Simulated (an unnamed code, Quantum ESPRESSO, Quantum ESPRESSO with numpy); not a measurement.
# CaC2: band edges in two programs, part 3 of 4

How far can the band-edge numbers of CaC2 be trusted? Compute them twice, with different programs.

Quantum ESPRESSO 7.5 and the unnamed code; DFT LDA, scalar-relativistic, plane waves, PseudoDojo norm-conserving pseudopotentials.

So far, gap on the ground-state mesh (eV): step 2 (ground state, Quantum ESPRESSO) 2.39.

## 6. Deformation potentials, Quantum ESPRESSO

Levels of different cells share no zero. Differences between bands need none; single edges are taken against the potential at the nuclei and a deep semicore band.

Numbers from this step:

| Property | Result |
| --- | --- |
| modulus for uniform scaling (Voigt) | 66.8 GPa |
| conduction volume potential | 4.811 eV, from the deepest semicore band |
| valence volume potential | 2.809 eV, from the deepest semicore band |
| longitudinal constants | 115.6, 115.6, 114.6 GPa, along x, y and z of the run's Cartesian frame, ions relaxed |
| effective acoustic potentials | 4.71, 3.53 eV, electrons and holes, as the scattering model takes them: the volume part, with a shear part where a uniaxial potential or b and d were obtained; below cubic symmetry the r.m.s. over the strain directions that were run, each counted once |
| bulk modulus | 66.8 GPa |
| volume deformation potential of the gap | 2.002 eV, dE_gap/dlnV |
| pressure coefficient of the gap | -29.5 meV/GPa |

Central differences at +-0.01; hydro per unit volume strain; mean over a degenerate set; potential at the nuclei: smooth potential under a Gaussian of 0.2 Å, mean over atoms; neither reference gives absolute potentials. Deformation, by row:

| strain | band | point | kx (Å⁻¹) | ky (Å⁻¹) | kz (Å⁻¹) | dE/d(strain), from the electrostatic potential at the nuclei (eV) | the same from the deepest semicore band (eV) | lowest branch less the mean (eV) | highest branch less the mean (eV) |
| --- | --- | --- | --- | --- | --- | --- | --- | --- | --- |
| hydro | conduction | F | -0.834 | -0.481 | 0.543 | 2.533 | 4.811 | - | - |
| hydro | conduction | Γ | 0 | 0 | 0 | 3.169 | 5.446 | 0 | 0 |
| hydro | valence | T | 0 | 0 | -0.815 | 0.531 | 2.809 | - | - |
| xx | conduction | F | -0.834 | -0.481 | 0.543 | 3.847 | 6.043 | - | - |
| xx | conduction | F | 0 | 0.963 | 0.543 | 5.097 | 7.293 | - | - |
| xx | conduction | Γ | 0 | 0 | 0 | 2.072 | 4.268 | -2.626 | 2.626 |
| xx | valence | T | 0 | 0 | -0.815 | 2.631 | 4.827 | - | - |
| zz | conduction | F | -0.834 | -0.481 | 0.543 | -0.927 | 1.51 | - | - |
| zz | conduction | Γ | 0 | 0 | 0 | 5.345 | 7.781 | 0 | 0 |
| zz | valence | T | 0 | 0 | -0.815 | -3.681 | -1.244 | - | - |

One per cent more volume, by uniform scaling, moves the gap of 2.39 eV by +20 meV.

## 7. Zone-centre phonons and dielectric response, Quantum ESPRESSO

The response to fields and displacements at Γ gives ε∞, the Born charges and the optical modes.

This step: DFT LDA, scalar-relativistic, plane waves, PseudoDojo norm-conserving pseudopotentials (Quantum ESPRESSO 7.5).

The input, ph.in:

```
phonons
&inputph
   prefix = 'x'
   outdir = './tmp'
   fildyn = 'g.dyn'
   tr2_ph = 1.0d-16
   epsil = .true.
/
0.000000000 0.000000000 0.000000000
```

The input, scf.in:

```
&control
   calculation = 'scf'
   prefix = 'x'
   outdir = './tmp'
   pseudo_dir = './pseudo'
   tprnfor = .true.
   tstress = .true.
/
&system
   ibrav = 0
   nat = 3
   ntyp = 2
   ecutwfc = 82.0
   occupations = 'fixed'
   nbnd = 11
/
&electrons
   conv_thr = 1.0d-12
   mixing_beta = 0.7
   electron_maxstep = 100
/
ATOMIC_SPECIES
 Ca     40.0780  Ca.upf
 C      12.0110  C.upf
CELL_PARAMETERS angstrom
     1.884351770    1.087931001    3.855343694
    -1.884351770    1.087931001    3.855343694
     0.000000000   -2.175862003    3.855343694
ATOMIC_POSITIONS crystal
 Ca     0.000000000   0.000000000   0.000000000
 C      0.553925699   0.553925699   0.553925699
 C      0.446074301   0.446074301   0.446074301
K_POINTS automatic
 6 6 6 0 0 0
```

Started as:

```console
$ OMP_NUM_THREADS=1 mpirun -n 4 ph.x -nk 4 -in ph.in > ph.out
```

The program printed:

```text
[banner, memory and clock lines left out]
Program PHONON v.7.5

     ./tmp/x.save/

     IMPORTANT: XC functional enforced from input :
     Exchange-correlation= PW
                           (   1   4   0   0   0   0   0)
     Any further DFT definition will be discarded
     Please, verify this is what you really want

     G-vector sticks info

     Reading collected, re-writing distributed wavefunctions in ./tmp/

     Number and degeneracy of irreps per q-point
       N         xq(1)         xq(2)         xq(3)   N irreps
       1   0.000000000   0.000000000   0.000000000       6
        1   2   1   1   2   2

     Calculation of q =    0.0000000   0.0000000   0.0000000

     phonons

     bravais-lattice index     =            0
     lattice parameter (alat)  =       8.3658  a.u.
     unit-cell volume          =     320.0179 (a.u.)^3
     number of atoms/cell      =            3
     number of atomic types    =            2
     kinetic-energy cut-off    =      82.0000  Ry
     charge density cut-off    =     328.0000  Ry
     convergence threshold     =      1.0E-16
     beta                      =       0.7000
     number of iterations used =            4
     Exchange-correlation= PW
                           (   1   4   0   0   0   0   0)

     celldm(1)=    8.36576  celldm(2)=    0.00000  celldm(3)=    0.00000
     celldm(4)=    0.00000  celldm(5)=    0.00000  celldm(6)=    0.00000

     crystal axes: (cart. coord. in units of alat)
               a(1) = (  0.4257  0.2458  0.8709 )
               a(2) = ( -0.4257  0.2458  0.8709 )
               a(3) = (  0.0000 -0.4915  0.8709 )

     reciprocal axes: (cart. coord. in units 2 pi/alat)
               b(1) = (  1.1747  0.6782  0.3828 )
               b(2) = ( -1.1747  0.6782  0.3828 )
               b(3) = (  0.0000 -1.3564  0.3828 )

     Atoms inside the unit cell:

     Cartesian axes

     site n.  atom      mass           positions (alat units)
        1  Ca     40.0780   tau(    1) = (    0.00000    0.00000    0.00000  )
        2  C      12.0110   tau(    2) = (   -0.00000   -0.00000    1.44720  )
        3  C      12.0110   tau(    3) = (    0.00000   -0.00000    1.16543  )

     Computing dynamical matrix for
                    q = (   0.0000000   0.0000000   0.0000000 )

     13 Sym.Ops. (with q -> -q+G )

     G cutoff =  581.4665  (  32129 G-vectors)     FFT grid: ( 50, 50, 50)
     number of k points=    32
                       cart. coord. in units 2pi/alat
        k(    1) = (   0.0000000   0.0000000   0.0000000), wk =   0.0092593
        k(    2) = (   0.0000000  -0.2260646   0.0637927), wk =   0.0555556
        k(    3) = (   0.0000000  -0.4521292   0.1275854), wk =   0.0555556
        k(    4) = (   0.0000000   0.6781938  -0.1913780), wk =   0.0277778
        k(    5) = (  -0.1957777  -0.1130323   0.1275854), wk =   0.0555556
        k(    6) = (  -0.1957777  -0.3390969   0.1913780), wk =   0.1111111
        k(    7) = (  -0.1957777   0.7912261  -0.1275854), wk =   0.1111111
        k(    8) = (  -0.1957777   0.5651615  -0.0637927), wk =   0.1111111
        k(    9) = (  -0.1957777   0.3390969   0.0000000), wk =   0.0555556
        k(   10) = (  -0.3915554  -0.2260646   0.2551707), wk =   0.0555556
        k(   11) = (  -0.3915554   0.9042584  -0.0637927), wk =   0.1111111
        k(   12) = (  -0.3915554   0.6781938   0.0000000), wk =   0.0555556
        k(   13) = (   0.5873331   0.3390969  -0.3827561), wk =   0.0277778
        k(   14) = (  -0.0000000   0.0000000   0.1913780), wk =   0.0185185
        k(   15) = (  -0.0000000  -0.2260646   0.2551707), wk =   0.0555556
        k(   16) = (  -0.0000000   0.9042584  -0.0637927), wk =   0.0555556
[...]
k(   25) = (   0.7831108  -0.0000000  -0.1913780), wk =   0.0555556
        k(   26) = (   0.5873331   0.3390969  -0.1913780), wk =   0.0555556
        k(   27) = (  -0.0000000   0.0000000   0.3827561), wk =   0.0185185
        k(   28) = (  -0.0000000   1.1303230   0.0637927), wk =   0.0555556
        k(   29) = (  -0.0000000   0.9042584   0.1275854), wk =   0.0555556
        k(   30) = (   0.9788885   0.5651615  -0.2551707), wk =   0.0555556
        k(   31) = (   0.9788885   0.3390969  -0.1913780), wk =   0.0555556
        k(   32) = (   0.0000000   0.0000000  -0.5741341), wk =   0.0092593

     PseudoPot. # 1 for Ca read from file:
     ./pseudo/Ca.upf
     Pseudo is Norm-conserving + core correction, Zval = 10.0
     Using radial grid of 1724 points,  6 beta functions with:
                l(1) =   0
                l(2) =   0
                l(3) =   1
                l(4) =   1
                l(5) =   2
                l(6) =   2

     PseudoPot. # 2 for C  read from file:
     ./pseudo/C.upf
     Pseudo is Norm-conserving + core correction, Zval =  4.0
     Using radial grid of 1234 points,  4 beta functions with:
                l(1) =   0
                l(2) =   0
                l(3) =   1
                l(4) =   1

     Mode symmetry, D_3d (-3m)  point group:

     Electric field:
     Dielectric constant
     Born effective charges as d Force / d E

     Atomic displacements:
     There are    6 irreducible representations

     Representation     1      1 modes -  To be done

     Representation     2      2 modes -  To be done

     Representation     3      1 modes -  To be done

     Representation     4      1 modes -  To be done

     Representation     5      2 modes -  To be done

     Representation     6      2 modes -  To be done

     Alpha used in Ewald sum =   2.8000

     Electric Fields Calculation

      thresh= 1.000E-02 alpha_mix =  0.700 |ddv_scf|^2 =  5.767E-07

      thresh= 7.594E-05 alpha_mix =  0.700 |ddv_scf|^2 =  2.049E-06

      thresh= 1.431E-04 alpha_mix =  0.700 |ddv_scf|^2 =  1.234E-09

      thresh= 3.513E-06 alpha_mix =  0.700 |ddv_scf|^2 =  1.039E-10

      thresh= 1.019E-06 alpha_mix =  0.700 |ddv_scf|^2 =  1.628E-12

      thresh= 1.276E-07 alpha_mix =  0.700 |ddv_scf|^2 =  1.261E-13

      thresh= 3.551E-08 alpha_mix =  0.700 |ddv_scf|^2 =  1.153E-14

      thresh= 1.074E-08 alpha_mix =  0.700 |ddv_scf|^2 =  8.071E-17

     End of electric fields calculation

          Dielectric constant in cartesian axis

          (       3.598355601      -0.000000000      -0.000000000 )
          (      -0.000000000       3.598355602       0.000000000 )
          (      -0.000000000       0.000000000       4.840075709 )

          Effective charges (d Force / dE) in cartesian axis without acoustic sum rule applied (asr)

           atom    1  Ca    Mean Z*:        2.36046
      Ex  (        2.31603        0.00000        0.00000 )
      Ey  (        0.00000        2.31603       -0.00000 )
      Ez  (        0.00000       -0.00000        2.44932 )
           atom    2  C     Mean Z*:       -1.18039
      Ex  (       -1.15828       -0.00000        0.00000 )
      Ey  (        0.00000       -1.15828       -0.00000 )
      Ez  (        0.00000       -0.00000       -1.22462 )
           atom    3  C     Mean Z*:       -1.18039
      Ex  (       -1.15828       -0.00000        0.00000 )
      Ey  (       -0.00000       -1.15828       -0.00000 )
      Ez  (       -0.00000       -0.00000       -1.22462 )

          Effective charges Sum: Mean:       -0.00032
             -0.00052        0.00000        0.00000
             -0.00000       -0.00052       -0.00000
              0.00000       -0.00000        0.00009

          Effective charges (d Force / dE) in cartesian axis with asr applied:
           atom    1  Ca    Mean Z*:        2.36057
      E*x (        2.31621        0.00000       -0.00000 )
      E*y (        0.00000        2.31621       -0.00000 )
      E*z (        0.00000       -0.00000        2.44929 )
           atom    2  C     Mean Z*:       -1.18029
      E*x (       -1.15810       -0.00000        0.00000 )
      E*y (       -0.00000       -1.15810        0.00000 )
      E*z (       -0.00000        0.00000       -1.22465 )
           atom    3  C     Mean Z*:       -1.18029
      E*x (       -1.15810       -0.00000       -0.00000 )
      E*y (       -0.00000       -1.15810        0.00000 )
      E*z (       -0.00000        0.00000       -1.22465 )

     Representation #   1 mode #   1

     Self-consistent Calculation

      thresh= 1.000E-02 alpha_mix =  0.700 |ddv_scf|^2 =  2.716E-06

      thresh= 1.648E-04 alpha_mix =  0.700 |ddv_scf|^2 =  1.342E-06

      thresh= 1.158E-04 alpha_mix =  0.700 |ddv_scf|^2 =  7.333E-09

      thresh= 8.563E-06 alpha_mix =  0.700 |ddv_scf|^2 =  4.264E-11

      thresh= 6.530E-07 alpha_mix =  0.700 |ddv_scf|^2 =  1.224E-12

      thresh= 1.106E-07 alpha_mix =  0.700 |ddv_scf|^2 =  5.008E-15

      thresh= 7.076E-09 alpha_mix =  0.700 |ddv_scf|^2 =  2.815E-16

      thresh= 1.678E-09 alpha_mix =  0.700 |ddv_scf|^2 =  2.136E-18

     End of self-consistent calculation

     Convergence has been achieved

     Representation #   2 modes #   2   3

     Self-consistent Calculation

[...]
End of self-consistent calculation

     Convergence has been achieved

     Representation #   3 mode #   4

     Self-consistent Calculation

[...]
End of self-consistent calculation

     Convergence has been achieved

     Representation #   4 mode #   5

     Self-consistent Calculation

[...]
End of self-consistent calculation

     Convergence has been achieved

     Representation #   5 modes #   6   7

     Self-consistent Calculation

[...]
thresh= 2.144E-09 alpha_mix =  0.700 |ddv_scf|^2 =  1.682E-17

     End of self-consistent calculation

     Convergence has been achieved

     Representation #   6 modes #   8   9

     Self-consistent Calculation

      thresh= 1.000E-02 alpha_mix =  0.700 |ddv_scf|^2 =  1.254E-06

      thresh= 1.120E-04 alpha_mix =  0.700 |ddv_scf|^2 =  2.094E-07

      thresh= 4.576E-05 alpha_mix =  0.700 |ddv_scf|^2 =  1.210E-09

      thresh= 3.478E-06 alpha_mix =  0.700 |ddv_scf|^2 =  1.884E-11

      thresh= 4.340E-07 alpha_mix =  0.700 |ddv_scf|^2 =  8.082E-13

      thresh= 8.990E-08 alpha_mix =  0.700 |ddv_scf|^2 =  3.802E-15

      thresh= 6.166E-09 alpha_mix =  0.700 |ddv_scf|^2 =  6.690E-17

     End of self-consistent calculation

     Convergence has been achieved

     Number of q in the star =    1
     List of q in the star:
          1   0.000000000   0.000000000   0.000000000

          Dielectric constant in cartesian axis

          (       3.598355601      -0.000000000      -0.000000000 )
          (      -0.000000000       3.598355602       0.000000000 )
          (      -0.000000000       0.000000000       4.840075709 )

          Effective charges (d Force / dE) in cartesian axis without acoustic sum rule applied (asr)

           atom    1  Ca    Mean Z*:        2.36046
      Ex  (        2.31603        0.00000        0.00000 )
      Ey  (        0.00000        2.31603       -0.00000 )
      Ez  (        0.00000       -0.00000        2.44932 )
           atom    2  C     Mean Z*:       -1.18039
      Ex  (       -1.15828       -0.00000        0.00000 )
      Ey  (        0.00000       -1.15828       -0.00000 )
      Ez  (        0.00000       -0.00000       -1.22462 )
           atom    3  C     Mean Z*:       -1.18039
      Ex  (       -1.15828       -0.00000        0.00000 )
      Ey  (       -0.00000       -1.15828       -0.00000 )
      Ez  (       -0.00000       -0.00000       -1.22462 )

          Effective charges Sum: Mean:       -0.00032
             -0.00052        0.00000        0.00000
             -0.00000       -0.00052       -0.00000
              0.00000       -0.00000        0.00009

          Effective charges (d Force / dE) in cartesian axis with asr applied:
           atom    1  Ca    Mean Z*:        2.36057
      E*x (        2.31621        0.00000       -0.00000 )
      E*y (        0.00000        2.31621       -0.00000 )
      E*z (        0.00000       -0.00000        2.44929 )
           atom    2  C     Mean Z*:       -1.18029
      E*x (       -1.15810       -0.00000        0.00000 )
      E*y (       -0.00000       -1.15810        0.00000 )
      E*z (       -0.00000        0.00000       -1.22465 )
           atom    3  C     Mean Z*:       -1.18029
      E*x (       -1.15810       -0.00000       -0.00000 )
      E*y (       -0.00000       -1.15810        0.00000 )
      E*z (       -0.00000        0.00000       -1.22465 )

     Diagonalizing the dynamical matrix

     q = (    0.000000000   0.000000000   0.000000000 )

 **************************************************************************
     freq (    1) =      -0.072088 [THz] =      -2.404604 [cm-1]
     freq (    2) =      -0.072088 [THz] =      -2.404604 [cm-1]
     freq (    3) =       0.106072 [THz] =       3.538190 [cm-1]
     freq (    4) =       7.294529 [THz] =     243.319304 [cm-1]
     freq (    5) =       8.024391 [THz] =     267.664862 [cm-1]
     freq (    6) =       8.024391 [THz] =     267.664862 [cm-1]
     freq (    7) =       8.725906 [THz] =     291.064883 [cm-1]
     freq (    8) =       8.725906 [THz] =     291.064883 [cm-1]
     freq (    9) =      57.794916 [THz] =    1927.830873 [cm-1]
 **************************************************************************

     Mode symmetry, D_3d (-3m)  point group:

     freq (   1-   2) =         -2.4  [cm-1]   --> E_u  L_3'       I
     freq (   3-   3) =          3.5  [cm-1]   --> A_2u L_2'       I
     freq (   4-   4) =        243.3  [cm-1]   --> A_2u L_2'       I
     freq (   5-   6) =        267.7  [cm-1]   --> E_g  L_3        R
     freq (   7-   8) =        291.1  [cm-1]   --> E_u  L_3'       I
     freq (   9-   9) =       1927.8  [cm-1]   --> A_1g L_1        R
```

ε∞:

```
3.60 0.00 0.00
0.00 3.60 0.00
0.00 0.00 4.84
```

Born charge (rows field, columns displacement), before the sum rule (e), principal values of the symmetric part by kind of site:

| atom | atoms with these values | low | middle | high | mean |
| --- | --- | --- | --- | --- | --- |
| Ca1 | 1 | 2.32 | 2.32 | 2.45 | 2.36 |
| C2 | 2 | -1.22 | -1.16 | -1.16 | -1.18 |

In full for C2:

```
-1.16  0.00  0.00
 0.00 -1.16  0.00
 0.00  0.00 -1.22
```

Normalised displacements of the dynamical-matrix file; no sum rule. The modes at Γ (shares of kinetic energy by element, %):

| mode | frequency (cm⁻¹) | symmetry | Ca % | C % |
| --- | --- | --- | --- | --- |
| 1 | -2.4 | E_u L_3' I | 63 | 37 |
| 2 | -2.4 | E_u L_3' I | 63 | 37 |
| 3 | 3.5 | A_2u L_2' I | 63 | 37 |
| 4 | 243.3 | A_2u L_2' I | 37 | 63 |
| 5 | 267.7 | E_g L_3 R | 0 | 100 |
| 6 | 267.7 | E_g L_3 R | 0 | 100 |
| 7 | 291.1 | E_u L_3' I | 37 | 63 |
| 8 | 291.1 | E_u L_3' I | 37 | 63 |
| 9 | 1927.8 | A_1g L_1 R | 0 | 100 |

Displacements in mode 4 (243.3 cm⁻¹), the largest set to 1:
```
Ca1  0.00  0.00 -0.60
C2   0.00  0.00  1.00
C3   0.00  0.00  1.00
```

Displacements in mode 6 (267.7 cm⁻¹), the largest set to 1:
```
Ca1  0.00  0.00  0.00
C2   0.00 -1.00  0.00
C3   0.00  1.00  0.00
```

The principal values of the ε∞ are 3.60, 3.60 and 4.84. Mean Born charge (rows field, columns displacement), before the sum rule: Ca1 2.36, C2 -1.18 e.

## 8. Modes, infrared intensities and the static constant, Quantum ESPRESSO

The dynamical matrix is diagonalised with the sum rule, and the modes' dipoles give the ionic part of the static constant.

The input, dynmat.in:

```
&input
   fildyn = 'g.dyn'
   asr = 'simple'
   fileig = 'dynmat.eig'
   lperm = .true.
/
```

Started as:

```console
$ dynmat.x -in dynmat.in > dynmat.out
```

The program printed:

```text
[banner, memory and clock lines left out]
Program DYNMAT v.7.5

     Reading Dynamical Matrix from file g.dyn
     ...Force constants read
     ...epsilon and Z* read
     A direction for q was not specified:TO-LO splitting will be absent

     Polarizability (A^3 units)
     multiply by 0.498980 for Clausius-Mossotti correction
         9.805425   -0.000000   -0.000000
        -0.000000    9.805425    0.000000
        -0.000000    0.000000   14.491309

     IR activities are in (D/A)^2/amu units

# mode   [cm-1]    [THz]      IR
    1     -0.00   -0.0000    0.0000
    2      0.00    0.0000    0.0000
    3      0.00    0.0000    0.0000
    4    243.29    7.2937    9.2150
    5    267.69    8.0251    0.0000
    6    267.69    8.0251    0.0000
    7    291.08    8.7263    8.2407
    8    291.08    8.7263    8.2407
    9   1927.83   57.7948    0.0000

Electronic dielectric permittivity tensor (relative, adimensional)
         3.598356   -0.000000   -0.000000
        -0.000000    3.598356    0.000000
        -0.000000    0.000000    4.840076

 ... with zone-center polar mode contributions
         7.972755   -0.000000   -0.000000
        -0.000000    7.972755   -0.000000
        -0.000000   -0.000000   11.841941

00     0.000000   0.000000   )
 (  0.651030   0.000000     0.004725   0.000000    -0.000000   0.000000   )
 (  0.651030   0.000000     0.004725   0.000000     0.000000   0.000000   )
     freq (    9) =      57.794802 [THz] =    1927.827069 [cm-1]
 ( -0.000000   0.000000     0.000000   0.000000    -0.000000   0.000000   )
 ( -0.000000   0.000000     0.000000   0.000000    -0.707107   0.000000   )
 (  0.000000   0.000000    -0.000000   0.000000     0.707107   0.000000   )
 **************************************************************************
```

Unit eigenvectors of the mass-weighted matrix after the sum rule; no LO-TO term. The modes at Γ (shares of kinetic energy by element, %):

| mode | frequency (cm⁻¹) | symmetry | Ca % | C % |
| --- | --- | --- | --- | --- |
| 1 | 0.0 | E_u L_3' I | 63 | 37 |
| 2 | 0.0 | E_u L_3' I | 63 | 37 |
| 3 | 0.0 | A_2u L_2' I | 63 | 37 |
| 4 | 243.3 | A_2u L_2' I | 37 | 63 |
| 5 | 267.7 | E_g L_3 R | 0 | 100 |
| 6 | 267.7 | E_g L_3 R | 0 | 100 |
| 7 | 291.1 | E_u L_3' I | 37 | 63 |
| 8 | 291.1 | E_u L_3' I | 37 | 63 |
| 9 | 1927.8 | A_1g L_1 R | 0 | 100 |

Each mode apart, no LO-TO term. Lines of the infrared spectrum (strongest = 100):

| position (cm⁻¹) | lines merged | label | IR intensity, relative |
| --- | --- | --- | --- |
| 243 | 1 | A_2u L_2' I | 56 |
| 268 | 2 | E_g L_3 R | 0.0 |
| 291 | 2 | E_u L_3' I | 100 |
| 1928 | 1 | A_1g L_1 R | 0.0 |

ε₀ (ions relaxed, fixed cell):

```
 7.97  0.00  0.00
 0.00  7.97  0.00
 0.00  0.00 11.84
```

The highest mode in this list at Γ, 1927.8 cm⁻¹, is mostly motion of C (100 % of the kinetic energy). The strongest infrared line lies at 291 cm⁻¹ (E_u L_3' I), followed by 243 (A_2u L_2' I).

[end of part 3 of 4]

[Launcher and loader lines and one remark on files are left out of these logs.]

[Logs are printed without paths, hosts, clocks, repeated set-up lines and the standing remarks that a program may print on its own settings, such as how far it seeks lower states.]

[Hosts, paths, dates, database ids (printed as entryN), source tags and the programs' standing remarks are cut or masked in the printed files.]
